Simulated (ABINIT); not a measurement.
# GdPd3 (Pm-3m): zone-centre phonons, part 3 of 4

Which modes does GdPd3 (Pm-3m) have at the zone centre?

ABINIT 10.8.3; DFT PBE, scalar-relativistic, plane waves, PseudoDojo norm-conserving, 4f in core pseudopotentials.

So far. Step 4 (Ground state): The cell stands at -0.59 GPa: the relaxation ran with a smoothed and higher cutoff, and the difference is a stress of the finite basis. Step 5 (Linear response at Γ): The acoustic modes at Γ come out as far as 4.8 cm⁻¹ from zero, where they should vanish, a small numerical error. The relaxed cell has a = 4.142 Å (conventional setting).

The database entry behind the starting cell differs from later determinations by our own check (about 0.3 % short), so it need not match the best structure at ambient conditions.

In doubt: a PseudoDojo file used here is known to give poor structures and forces, which bears on pressures, cells, forces and phonons.

## (6) Zone-centre analysis

anaddb reads the merged derivatives and imposes the acoustic sum rule.

Input file anaddb.abi:

```
ddb_filepath "gamma_DDB"
output_file "anaddb.abo"
outdata_prefix "anaddb"
asr 1
chneut 1
enunit 2
eivec 1
nph1l 1
qph1l 0.0 0.0 0.0 1.0
```

Input file mrgddb.in:

```
gamma_DDB
merged
2
dfpt_gammao_DDB
gso_DDB
```

Launch:

```
$ mrgddb < mrgddb.in > mrgddb.log
$ OMP_NUM_THREADS=1 anaddb anaddb.abi > anaddb.log
```

anaddb.abo, the main output file:

```text
-outvars_anaddb: echo values of input variables ----------------------

 Miscellaneous information :
      enunit         2
       eivec         1
         asr         1
 First list of wavevector (reduced coord.) :
       nph1l         1
       qph1l
                     0.00000000E+00  0.00000000E+00  0.00000000E+00    1.000E+00

================================================================================

 read the DDB information and perform some checks

  ==== Info on the Cryst% object ====
 Real(R)+Recip(G) space primitive vectors, cartesian coordinates (Bohr,Bohr^-1):
 R(1)=  7.8270255  0.0000000  0.0000000  G(1)=  0.1277625  0.0000000  0.0000000
 R(2)=  0.0000000  7.8270255  0.0000000  G(2)=  0.0000000  0.1277625  0.0000000
 R(3)=  0.0000000  0.0000000  7.8270255  G(3)=  0.0000000  0.0000000  0.1277625
 Unit cell volume ucvol=  4.7950180E+02 bohr^3
 Angles (23,13,12)=  9.00000000E+01  9.00000000E+01  9.00000000E+01 degrees
 Time-reversal symmetry is present
 Reduced atomic positions [iatom, xred, symbol]:
    1)    0.0000000  0.0000000  0.0000000  Gd
    2)    0.0000000  0.5000000  0.5000000  Pd
    3)    0.5000000  0.0000000  0.5000000  Pd
    4)    0.5000000  0.5000000  0.0000000  Pd

 DDB file with 3 blocks has been read.

================================================================================

 Treat the first list of vectors

  Phonon wavevector (reduced coordinates) :  0.00000  0.00000  0.00000
 Phonon energies in Hartree :
   0.000000E+00  0.000000E+00  0.000000E+00  4.725671E-04  4.725671E-04
   4.725671E-04  5.810486E-04  5.810486E-04  5.810486E-04  7.326632E-04
   7.326632E-04  7.326632E-04
 Phonon energies in meV     :
-  0.000000E+00  0.000000E+00  0.000000E+00  1.285920E+01  1.285920E+01
-  1.285920E+01  1.581114E+01  1.581114E+01  1.581114E+01  1.993678E+01
-  1.993678E+01  1.993678E+01
 Phonon frequencies in cm-1    :
-  0.000000E+00  0.000000E+00  0.000000E+00  1.037165E+02  1.037165E+02
-  1.037165E+02  1.275254E+02  1.275254E+02  1.275254E+02  1.608010E+02
-  1.608010E+02  1.608010E+02
 Phonon frequencies in Thz     :
-  0.000000E+00  0.000000E+00  0.000000E+00  3.109342E+00  3.109342E+00
-  3.109342E+00  3.823116E+00  3.823116E+00  3.823116E+00  4.820692E+00
-  4.820692E+00  4.820692E+00
 Phonon energies in Kelvin  :
-  0.000000E+00  0.000000E+00  0.000000E+00  1.492249E+02  1.492249E+02
-  1.492249E+02  1.834806E+02  1.834806E+02  1.834806E+02  2.313567E+02
-  2.313567E+02  2.313567E+02

 Eigendisplacements
 (will be given, for each mode : in cartesian coordinates
   for each atom the real part of the displacement vector,
   then the imaginary part of the displacement vector - absolute values smaller than 1.0d-7 are set to zero)
  Mode number    1   Energy    0.000000E+00
 Attention : low frequency mode.
   (Could be unstable or acoustic mode)
-  1  0.00000000E+00  0.00000000E+00  1.07296174E-03
-     0.00000000E+00  0.00000000E+00  0.00000000E+00
-  2  0.00000000E+00  0.00000000E+00  1.07296099E-03
-     0.00000000E+00  0.00000000E+00  0.00000000E+00
-  3  0.00000000E+00  0.00000000E+00  1.07296099E-03
-     0.00000000E+00  0.00000000E+00  0.00000000E+00
-  4  0.00000000E+00  0.00000000E+00  1.07295996E-03
-     0.00000000E+00  0.00000000E+00  0.00000000E+00
  Mode number    2   Energy    0.000000E+00
 Attention : low frequency mode.
   (Could be unstable or acoustic mode)
-  1  0.00000000E+00  1.07296174E-03  0.00000000E+00
-     0.00000000E+00  0.00000000E+00  0.00000000E+00
-  2  0.00000000E+00  1.07296099E-03  0.00000000E+00
-     0.00000000E+00  0.00000000E+00  0.00000000E+00
-  3  0.00000000E+00  1.07295996E-03  0.00000000E+00
-     0.00000000E+00  0.00000000E+00  0.00000000E+00
-  4  0.00000000E+00  1.07296099E-03  0.00000000E+00
-     0.00000000E+00  0.00000000E+00  0.00000000E+00
  Mode number    3   Energy    0.000000E+00
 Attention : low frequency mode.
   (Could be unstable or acoustic mode)
-  1  1.07296174E-03  0.00000000E+00  0.00000000E+00
-     0.00000000E+00  0.00000000E+00  0.00000000E+00
-  2  1.07295996E-03  0.00000000E+00  0.00000000E+00
-     0.00000000E+00  0.00000000E+00  0.00000000E+00
-  3  1.07296099E-03  0.00000000E+00  0.00000000E+00
-     0.00000000E+00  0.00000000E+00  0.00000000E+00
-  4  1.07296099E-03  0.00000000E+00  0.00000000E+00
-     0.00000000E+00  0.00000000E+00  0.00000000E+00
  Mode number    4   Energy    4.725671E-04
-  1  0.00000000E+00  0.00000000E+00 -1.22826588E-03
-     0.00000000E+00  0.00000000E+00  0.00000000E+00
-  2  0.00000000E+00  0.00000000E+00  5.30645026E-05
-     0.00000000E+00  0.00000000E+00  0.00000000E+00
-  3  0.00000000E+00  0.00000000E+00  5.30645026E-05
-     0.00000000E+00  0.00000000E+00  0.00000000E+00
-  4  0.00000000E+00  0.00000000E+00  1.70880351E-03
-     0.00000000E+00  0.00000000E+00  0.00000000E+00
  Mode number    5   Energy    4.725671E-04
-  1  0.00000000E+00 -1.22826588E-03  0.00000000E+00
-     0.00000000E+00  0.00000000E+00  0.00000000E+00
-  2  0.00000000E+00  5.30645026E-05  0.00000000E+00
-     0.00000000E+00  0.00000000E+00  0.00000000E+00
-  3  0.00000000E+00  1.70880351E-03  0.00000000E+00
-     0.00000000E+00  0.00000000E+00  0.00000000E+00
-  4  0.00000000E+00  5.30645026E-05  0.00000000E+00
-     0.00000000E+00  0.00000000E+00  0.00000000E+00
  Mode number    6   Energy    4.725671E-04
-  1  1.22826588E-03  0.00000000E+00  0.00000000E+00
-     0.00000000E+00  0.00000000E+00  0.00000000E+00
-  2 -1.70880351E-03  0.00000000E+00  0.00000000E+00
-     0.00000000E+00  0.00000000E+00  0.00000000E+00
-  3 -5.30645026E-05  0.00000000E+00  0.00000000E+00
-     0.00000000E+00  0.00000000E+00  0.00000000E+00
-  4 -5.30645026E-05  0.00000000E+00  0.00000000E+00
-     0.00000000E+00  0.00000000E+00  0.00000000E+00
  Mode number    7   Energy    5.810486E-04
-  1  0.00000000E+00  0.00000000E+00  0.00000000E+00
-     0.00000000E+00  0.00000000E+00  0.00000000E+00
-  2  0.00000000E+00  0.00000000E+00  1.60543721E-03
-     0.00000000E+00  0.00000000E+00  0.00000000E+00
-  3  0.00000000E+00  0.00000000E+00 -1.60543721E-03
-     0.00000000E+00  0.00000000E+00  0.00000000E+00
-  4  0.00000000E+00  0.00000000E+00  0.00000000E+00
-     0.00000000E+00  0.00000000E+00  0.00000000E+00
  Mode number    8   Energy    5.810486E-04
-  1  0.00000000E+00  0.00000000E+00  0.00000000E+00
-     0.00000000E+00  0.00000000E+00  0.00000000E+00
-  2  0.00000000E+00  1.60543721E-03  0.00000000E+00
-     0.00000000E+00  0.00000000E+00  0.00000000E+00
-  3  0.00000000E+00  0.00000000E+00  0.00000000E+00
-     0.00000000E+00  0.00000000E+00  0.00000000E+00
-  4  0.00000000E+00 -1.60543721E-03  0.00000000E+00
-     0.00000000E+00  0.00000000E+00  0.00000000E+00
  Mode number    9   Energy    5.810486E-04
-  1  0.00000000E+00  0.00000000E+00  0.00000000E+00
-     0.00000000E+00  0.00000000E+00  0.00000000E+00
-  2  0.00000000E+00  0.00000000E+00  0.00000000E+00
-     0.00000000E+00  0.00000000E+00  0.00000000E+00
-  3 -1.60543721E-03  0.00000000E+00  0.00000000E+00
-     0.00000000E+00  0.00000000E+00  0.00000000E+00
-  4  1.60543721E-03  0.00000000E+00  0.00000000E+00
-     0.00000000E+00  0.00000000E+00  0.00000000E+00
  Mode number   10   Energy    7.326632E-04
-  1  0.00000000E+00  0.00000000E+00 -9.10329890E-04
-     0.00000000E+00  0.00000000E+00  0.00000000E+00
-  2  0.00000000E+00  0.00000000E+00  1.19304966E-03
-     0.00000000E+00  0.00000000E+00  0.00000000E+00
-  3  0.00000000E+00  0.00000000E+00  1.19304966E-03
-     0.00000000E+00  0.00000000E+00  0.00000000E+00
-  4  0.00000000E+00  0.00000000E+00 -1.04096336E-03
-     0.00000000E+00  0.00000000E+00  0.00000000E+00
  Mode number   11   Energy    7.326632E-04
-  1  0.00000000E+00 -9.10329890E-04  0.00000000E+00
-     0.00000000E+00  0.00000000E+00  0.00000000E+00
-  2  0.00000000E+00  1.19304966E-03  0.00000000E+00
-     0.00000000E+00  0.00000000E+00  0.00000000E+00
-  3  0.00000000E+00 -1.04096336E-03  0.00000000E+00
-     0.00000000E+00  0.00000000E+00  0.00000000E+00
-  4  0.00000000E+00  1.19304966E-03  0.00000000E+00
-     0.00000000E+00  0.00000000E+00  0.00000000E+00
  Mode number   12   Energy    7.326632E-04
-  1  9.10329890E-04  0.00000000E+00  0.00000000E+00
-     0.00000000E+00  0.00000000E+00  0.00000000E+00
-  2  1.04096336E-03  0.00000000E+00  0.00000000E+00
-     0.00000000E+00  0.00000000E+00  0.00000000E+00
-  3 -1.19304966E-03  0.00000000E+00  0.00000000E+00
-     0.00000000E+00  0.00000000E+00  0.00000000E+00
-  4 -1.19304966E-03  0.00000000E+00  0.00000000E+00
-     0.00000000E+00  0.00000000E+00  0.00000000E+00

 Analysis of degeneracies and characters (maximum tolerance=1.00E-06 a.u.)
 For each vibration mode, or group of modes if degenerate,
 the characters are given for each symmetry operation (see the list in the log file).
 Symmetry characters of vibration mode #   1
       degenerate with vibration modes #   2 to    3
  3.0 -3.0 -1.0  1.0 -1.0  1.0 -1.0  1.0  1.0 -1.0 -1.0  1.0  1.0 -1.0 -1.0  1.0
 -0.0  0.0 -0.0  0.0  0.0 -0.0  0.0 -0.0  1.0 -1.0 -1.0  1.0 -1.0  1.0  1.0 -1.0
 -0.0  0.0  0.0 -0.0  0.0 -0.0 -0.0  0.0  1.0 -1.0  1.0 -1.0 -1.0  1.0 -1.0  1.0
 Symmetry characters of vibration mode #   4
       degenerate with vibration modes #   5 to    6
  3.0 -3.0 -1.0  1.0 -1.0  1.0 -1.0  1.0  1.0 -1.0 -1.0  1.0  1.0 -1.0 -1.0  1.0
 -0.0  0.0 -0.0  0.0  0.0 -0.0  0.0 -0.0  1.0 -1.0 -1.0  1.0 -1.0  1.0  1.0 -1.0
 -0.0  0.0  0.0 -0.0  0.0 -0.0 -0.0  0.0  1.0 -1.0  1.0 -1.0 -1.0  1.0 -1.0  1.0
 Symmetry characters of vibration mode #   7
       degenerate with vibration modes #   8 to    9
  3.0 -3.0 -1.0  1.0 -1.0  1.0 -1.0  1.0 -1.0  1.0  1.0 -1.0 -1.0  1.0  1.0 -1.0
  0.0 -0.0 -0.0  0.0 -0.0  0.0 -0.0  0.0 -1.0  1.0  1.0 -1.0  1.0 -1.0 -1.0  1.0
  0.0 -0.0 -0.0  0.0 -0.0  0.0 -0.0  0.0 -1.0  1.0 -1.0  1.0  1.0 -1.0  1.0 -1.0
 Symmetry characters of vibration mode #  10
       degenerate with vibration modes #  11 to   12
  3.0 -3.0 -1.0  1.0 -1.0  1.0 -1.0  1.0  1.0 -1.0 -1.0  1.0  1.0 -1.0 -1.0  1.0
  0.0 -0.0 -0.0  0.0 -0.0  0.0 -0.0  0.0  1.0 -1.0 -1.0  1.0 -1.0  1.0  1.0 -1.0
  0.0 -0.0 -0.0  0.0 -0.0  0.0 -0.0  0.0  1.0 -1.0  1.0 -1.0 -1.0  1.0 -1.0  1.0
-
```

It took 0.53 s on 1 thread of Arm Neoverse V2, shared host.

This step gave:

```
highest optical zone-centre mode (no LO-TO term) : 160.8 cm⁻¹
lowest optical zone-centre mode                  : 103.7 cm⁻¹
```

No LO-TO term; unit eigenvectors of the mass-weighted matrix, from anaddb's displacements. The modes at Γ (shares of kinetic energy by element, %):

| mode | frequency (cm⁻¹) | symmetry | Gd % | Pd % |
| --- | --- | --- | --- | --- |
| 1 | 0.0 | acoustic | 33 | 67 |
| 2 | 0.0 | acoustic | 33 | 67 |
| 3 | 0.0 | acoustic | 33 | 67 |
| 4 | 103.7 | T1u | 43 | 57 |
| 5 | 103.7 | T1u | 43 | 57 |
| 6 | 103.7 | T1u | 43 | 57 |
| 7 | 127.5 | T2u | 0 | 100 |
| 8 | 127.5 | T2u | 0 | 100 |
| 9 | 127.5 | T2u | 0 | 100 |
| 10 | 160.8 | T1u | 24 | 76 |
| 11 | 160.8 | T1u | 24 | 76 |
| 12 | 160.8 | T1u | 24 | 76 |

Displacements in mode 5 (103.7 cm⁻¹), the largest set to 1:
```
Gd1  0.00 -0.72  0.00
Pd2  0.00  0.03  0.00
Pd3  0.00  1.00  0.00
Pd4  0.00  0.03  0.00
```

Displacements in mode 8 (127.5 cm⁻¹), the largest set to 1:
```
Gd1  0.00  0.00  0.00
Pd2  0.00  1.00  0.00
Pd3  0.00  0.00  0.00
Pd4  0.00 -1.00  0.00
```

The rule also moves an optical mode by 0.3 cm⁻¹.

(Continued in part 4 of 4.)

[Host names and launcher messages were left out of these logs when they were recorded.]

[Logs are printed without paths, hosts, clocks, repeated set-up lines and the standing remarks that a program may print on its own settings, such as how far it seeks lower states.]

[Hosts, paths, dates, database ids (printed as entryN), source tags and the programs' standing remarks are cut or masked in the printed files.]
